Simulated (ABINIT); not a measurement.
# Quasiparticle gap of CsPbF3 (Pm-3m) in ABINIT

How does a plane-wave GW calculation on CsPbF3 (Pm-3m) run from the first input to the gap?

Main program and level: ABINIT 10.8.3; PBEsol and many-body steps on it, plane waves.

## Step 1: The structure

It takes space group Pm-3m (No. 221, cubic). The conventional cell has a = 4.775 Å, b = 4.775 Å, c = 4.775 Å, α = 90.00°, β = 90.00°, γ = 90.00°. Nearest to Cs lie 12 F at 3.38 Å. Pb has 6 F at 2.39 Å nearest. F has 2 Pb at 2.39 Å and 4 Cs at 3.38 Å nearest. Farther neighbours and most contacts between anions are not listed.

The cell and positions come from the Crystallography Open Database and are kept as given unless a step says otherwise.

## Step 2: Ground state

This step: ABINIT 10.8.3; DFT, PBEsol with spin-orbit coupling, plane waves, norm-conserving pseudopotentials.

The ground-state density comes first.

Contents of run.abi:

```
acell 3*1.0 Angstrom
rprim 
  4.774800000000 0.000000000000 0.000000000000
  0.000000000000 4.774800000000 0.000000000000
  0.000000000000 0.000000000000 4.774800000000
ntypat 3
znucl 55 82 9
natom 5
typat 1 2 3 3 3
xred 
  0.500000000000 0.500000000000 0.500000000000
  0.000000000000 0.000000000000 0.000000000000
  0.500000000000 0.000000000000 0.000000000000
  0.000000000000 0.500000000000 0.000000000000
  0.000000000000 0.000000000000 0.500000000000
pp_dirpath "pseudos"
pseudos "Cs.upf, Pb.upf, F.upf"
ecut 36
nspinor 2
ngkpt 4 4 4
nshiftk 1
shiftk 0 0 0
kptopt 1
chksymbreak 0
nband 64
occopt 1
tolvrs 1e-10
nstep 60
prtwf 0
optforces 0
optstress 0
indata_prefix "in"
outdata_prefix "out"
tmpdata_prefix "tmp"
```

Started as:

```console
OMP_NUM_THREADS=1 mpirun -n 8 abinit run.abi > log
```

Numbers of over 12 decimals in the logs are rounded to 6 here.

What it wrote:

```text
.Version 10.8.3 of ABINIT. v10.8.2 released Aug 2026.

 Symmetries : space group Pm -3 m (#221); Bravais cP (primitive cubic)
================================================================================
 Values of the parameters that define the memory need of the present run
     intxc =       0    ionmov =       0      iscf =       7    lmnmax =      24
     lnmax =      24     mgfft =      50  mpssoang =       7    mqgrid =    3001
     natom =       5  nloc_mem =       1    nspden =       1   nspinor =       2
    nsppol =       1      nsym =      48    n1xccc =    2501    ntypat =       3
    occopt =       1   xclevel =       2
-    mband =          64        mffmem =           1         mkmem =           2
       mpw =        7624          nfft =      125000          nkpt =          10
================================================================================
  Rough estimation (10% accuracy) of disk space for files :
================================================================================

--------------------------------------------------------------------------------
------------- Echo of variables that govern the present computation ------------
--------------------------------------------------------------------------------
 -outvars: echo values of preprocessed input variables --------
            acell      1.8897261259E+00  1.8897261259E+00  1.8897261259E+00 Bohr

      chksymbreak           0
             ecut      3.60000000E+01 Hartree
-          fftalg         312

              ixc     -116133
              kpt      0.00000000E+00  0.00000000E+00  0.00000000E+00
                       2.50000000E-01  0.00000000E+00  0.00000000E+00
                       5.00000000E-01  0.00000000E+00  0.00000000E+00
                       2.50000000E-01  2.50000000E-01  0.00000000E+00
                       5.00000000E-01  2.50000000E-01  0.00000000E+00
                       5.00000000E-01  5.00000000E-01  0.00000000E+00
                       2.50000000E-01  2.50000000E-01  2.50000000E-01
                       5.00000000E-01  2.50000000E-01  2.50000000E-01
                       5.00000000E-01  5.00000000E-01  2.50000000E-01
                       5.00000000E-01  5.00000000E-01  5.00000000E-01
         kptrlatt        4    0    0      0    4    0      0    0    4
          kptrlen      3.60922572E+01
P           mkmem           2
            natom           5
            nband          64
            ngfft          50      50      50
             nkpt          10
          nspinor           2
            nstep          60
             nsym          48
           ntypat           3
              occ      1.000000  1.000000  1.000000  1.000000  1.000000  1.000000
                       1.000000  1.000000  1.000000  1.000000  1.000000  1.000000
                       1.000000  1.000000  1.000000  1.000000  1.000000  1.000000
                       1.000000  1.000000  1.000000  1.000000  1.000000  1.000000
                       1.000000  1.000000  1.000000  1.000000  1.000000  1.000000
                       1.000000  1.000000  1.000000  1.000000  1.000000  1.000000
                       1.000000  1.000000  1.000000  1.000000  1.000000  1.000000
                       1.000000  1.000000  1.000000  1.000000  1.000000  1.000000
                       1.000000  1.000000  1.000000  1.000000  0.000000  0.000000
                       0.000000  0.000000  0.000000  0.000000  0.000000  0.000000
                       0.000000  0.000000  0.000000  0.000000
        optforces           0
        optstress           0
            prtwf           0
            rprim      4.7748000000E+00  0.0000000000E+00  0.0000000000E+00
                       0.0000000000E+00  4.7748000000E+00  0.0000000000E+00
[...]
spgroup         221

           tolvrs      1.00000000E-10

             xred      5.0000000000E-01  5.0000000000E-01  5.0000000000E-01
[...]
znucl       55.00000   82.00000    9.00000

================================================================================

 chkinp: Checking input parameters for consistency.

================================================================================
== DATASET  1 ==================================================================
-   mpi_nproc: 8, omp_nthreads: 1 (-1 if OMP is not activated)
-    --> not optimal distribution: autoparal keyword recommended in input file <--

--- !DatasetInfo
iteration_state: {dtset: 1, }
dimensions: {natom: 5, nkpt: 10, mband: 64, nsppol: 1, nspinor: 2, nspden: 1, mpw: 7624, }
cutoff_energies: {ecut:  36.0, pawecutdg:  -1.0, }
electrons: {nelect:   5.20000000E+01, charge:   0.00000000E+00, occopt:   1.00000000E+00, tsmear:   1.00000000E-02, }

 Real(R)+Recip(G) space primitive vectors, cartesian coordinates (Bohr,Bohr^-1):
 R(1)=  9.0230643  0.0000000  0.0000000  G(1)=  0.1108271  0.0000000  0.0000000
 R(2)=  0.0000000  9.0230643  0.0000000  G(2)=  0.0000000  0.1108271  0.0000000
 R(3)=  0.0000000  0.0000000  9.0230643  G(3)=  0.0000000  0.0000000  0.1108271
 Unit cell volume ucvol=  7.3461900E+02 bohr^3
 Angles (23,13,12)=  9.00000000E+01  9.00000000E+01  9.00000000E+01 degrees

 getcut: wavevector=  0.0000  0.0000  0.0000  ngfft=  50  50  50
         ecut(hartree)=     36.000   => boxcut(ratio)=   2.05163

[...]
spin-orbit 2    0.180442   -0.057075    0.015757   -0.000838
 pspatm: atomic psp has been read  and splines computed

- F Generated using ONCVPSP code by D. R. Hamann
-  9.00000   7.00000  180509                  znucl, zion, pspdat
12 -116133 2 -1 832                           pspcod,pspxc,lmax,lloc,mmax
     nproj     2     2     2     0
     spin-orbit psp
        nprojso     3     2     0
  pspatm : epsatm=    4.90055724
         --- l  ekb(1:nproj) -->
[...]
spin-orbit 1    0.008172    0.003044   -0.000076
  spin-orbit 2   -0.008307    0.000210
 pspatm: atomic psp has been read  and splines computed

   3.33211269E+03                                ecore*ucvol(ha*bohr**3)
--------------------------------------------------------------------------------

_setup2: Arith. and geom. avg. npw (full set) are    7573.266    7573.237

================================================================================

--- !BeginCycle
iteration_state: {dtset: 1, }
solver: {iscf: 7, nstep: 60, nline: 4, wfoptalg: 0, }
tolerances: {tolvrs: 1.00E-10, }

     iter   Etot(hartree)      deltaE(h)  residm     vres2
 ETOT  1  -306.57534996712    -3.066E+02 1.991E-01 5.035E+02
 ETOT  2  -306.94204308643    -3.667E-01 1.418E-02 4.261E+02
 ETOT  3  -307.13360519911    -1.916E-01 5.768E-03 5.404E+01
 ETOT  4  -307.14469337330    -1.109E-02 1.161E-03 4.231E+00
 ETOT  5  -307.14526806285    -5.747E-04 1.394E-03 2.223E-01
 ETOT  6  -307.14529595697    -2.789E-05 4.686E-04 5.739E-02
 ETOT  7  -307.14529747331    -1.516E-06 3.886E-04 6.468E-03
 ETOT  8  -307.14529826278    -7.895E-07 3.503E-04 1.176E-04
 ETOT  9  -307.14529827295    -1.017E-08 2.374E-04 3.549E-06
 ETOT 10  -307.14529827361    -6.572E-10 2.000E-04 4.818E-08
 ETOT 11  -307.14529827362    -1.251E-11 2.089E-04 7.523E-09
 ETOT 12  -307.14529827360     2.268E-11 1.251E-04 6.873E-10
 ETOT 13  -307.14529827362    -1.990E-11 1.509E-04 3.367E-11

 At SCF step   13       vres2   =  3.37E-11 < tolvrs=  1.00E-10 =>converged.

--- !ResultsGS
iteration_state: {dtset: 1, }
comment   : Summary of ground state results
lattice_vectors:
- [  9.0230643,   0.0000000,   0.0000000, ]
- [  0.0000000,   9.0230643,   0.0000000, ]
- [  0.0000000,   0.0000000,   9.0230643, ]
lattice_lengths: [   9.02306,    9.02306,    9.02306, ]
lattice_angles: [ 90.000,  90.000,  90.000, ] # degrees, (23, 13, 12)
lattice_volume:   7.3461900E+02
convergence: {deltae: -1.990E-11, res2:  3.367E-11, residm:  1.509E-04, diffor:  0.000E+00, }
etotal    :  -3.07145298E+02
entropy   :   0.00000000E+00
fermie    :   1.56928104E-01
cartesian_stress_tensor: null
pressure_GPa: null
xred      :
- [  5.0000E-01,   5.0000E-01,   5.0000E-01, Cs]
- [  0.0000E+00,   0.0000E+00,   0.0000E+00, Pb]
- [  5.0000E-01,   0.0000E+00,   0.0000E+00,  F]
- [  0.0000E+00,   5.0000E-01,   0.0000E+00,  F]
- [  0.0000E+00,   0.0000E+00,   5.0000E-01,  F]
cartesian_forces: null
force_length_stats: {min: null, max: null, mean: null, }

 Integrated electronic density in atomic spheres:
 ------------------------------------------------
 Atom  Sphere_radius  Integrated_density
[...]
================================================================================

 ----iterations are completed or convergence reached----

 Mean square residual over all n,k,spin=   79.179E-08; max=  15.092E-05
 reduced coordinates (array xred) for    5 atoms
       0.500000000000      0.500000000000      0.500000000000
       0.000000000000      0.000000000000      0.000000000000
       0.500000000000      0.000000000000      0.000000000000
       0.000000000000      0.500000000000      0.000000000000
       0.000000000000      0.000000000000      0.500000000000
 rms dE/dt=  0.0000E+00; max dE/dt=  0.0000E+00; dE/dt below (all hartree)
    1       0.000000000000      0.000000000000      0.000000000000
    2       0.000000000000      0.000000000000      0.000000000000
    3       0.000000000000      0.000000000000      0.000000000000
    4       0.000000000000      0.000000000000      0.000000000000
    5       0.000000000000      0.000000000000      0.000000000000

 cartesian coordinates (angstrom) at end:
    1      2.387400     2.387400     2.387400
    2      0.000000     0.000000     0.000000
    3      2.387400     0.000000     0.000000
    4      0.000000     2.387400     0.000000
    5      0.000000     0.000000     2.387400
 length scales=  1.889726125908  1.889726125908  1.889726125908 bohr
              =  1.000000000000  1.000000000000  1.000000000000 angstroms
 prteigrs : about to open file out_EIG
 Fermi (or HOMO) energy (hartree) =   0.15693   Average Vxc (hartree)=  -0.33718
 Eigenvalues (hartree) for nkpt=  10  k points:
 kpt#   1, nband= 64, wtk=  0.01563, kpt=  0.0000  0.0000  0.0000 (reduced coord)
  -4.93008   -4.93008   -3.40362   -3.40362   -2.58009   -2.58009   -2.58009   -2.58009
  -0.67797   -0.67797   -0.67073   -0.67073   -0.67073   -0.67073   -0.62042   -0.62042
  -0.48112   -0.48112   -0.48112   -0.48112   -0.39055   -0.39055   -0.38424   -0.38424
  -0.38424   -0.38424   -0.17993   -0.17993   -0.12281   -0.12281   -0.12281   -0.12281
  -0.06129   -0.06129   -0.05852   -0.05852   -0.04286   -0.04286   -0.04286   -0.04286
   0.01233    0.01233    0.01233    0.01233    0.01338    0.01338    0.01489    0.01489
   0.01953    0.01953    0.01953    0.01953    0.31698    0.31698    0.32131    0.32131
   0.32131    0.32131    0.34035    0.34035    0.40138    0.40140    0.40149    0.40342
 prteigrs : prtvol=0 or 1, do not print more k-points.

--- !EnergyTerms
iteration_state     : {dtset: 1, }
comment             : Components of total free energy in Hartree
kinetic             :  1.12495097408216E+02
hartree             :  1.07646774896633E+02
xc                  : -5.69485408386451E+01
Ewald energy        : -1.56145311222851E+02
psp_core            :  4.53583786876950E+00
local_psp           : -3.27698967301075E+02
non_local_psp       :  8.96981091533560E+00
total_energy        : -3.07145298273617E+02
total_energy_eV     : -8.35784934496044E+03
band_energy         : -3.74670769932963E+01

== END DATASET(S) ==============================================================
================================================================================

 -outvars: echo values of variables after computation  --------
           etotal     -3.0714529827E+02
            nband          64
             nkpt          10
          spgroup         221
 [... the other variables as echoed above ...]

 Calculation completed.
```

Wall time 3.3 min (8 MPI ranks of Arm Neoverse V1, shared host); peak memory 0.91 GiB; 27 min of CPU time.

This step gave:

```yaml
total_energy: -8357.8493 eV
gap: 1.454 eV
k_of_the_valence_top: 0.5, 0.5, 0.5
k_of_the_conduction_bottom: 0.5, 0.5, 0.5
least_direct_gap: 1.454 eV
```

The gap is direct, at (0.500, 0.500, 0.500).

[end of part 1 of 3]

[Paths, hosts, dates, memory and timing lines, banners, echoed tables and standing remarks are left out of the program output.]

[Logs are printed without paths, hosts, clocks, repeated set-up lines and the standing remarks that a program may print on its own settings, such as how far it seeks lower states.]

[Runs of the session that timed out or met a known fault of the program may be left out.]

[Hosts, paths, dates, database ids (printed as entryN), source tags and the programs' standing remarks are cut or masked in the printed files.]

[G0W0 gaps are taken among the corrected bands and points alone; a level outside them can change the order at an edge.]

[Where the unnamed code stands beside ABINIT at settings called matched, ABINIT's density can come from a denser mesh and the files from another edition; pairs whose starting gaps differed by over 0.03 eV were left out, so agreement reads better than it is.]
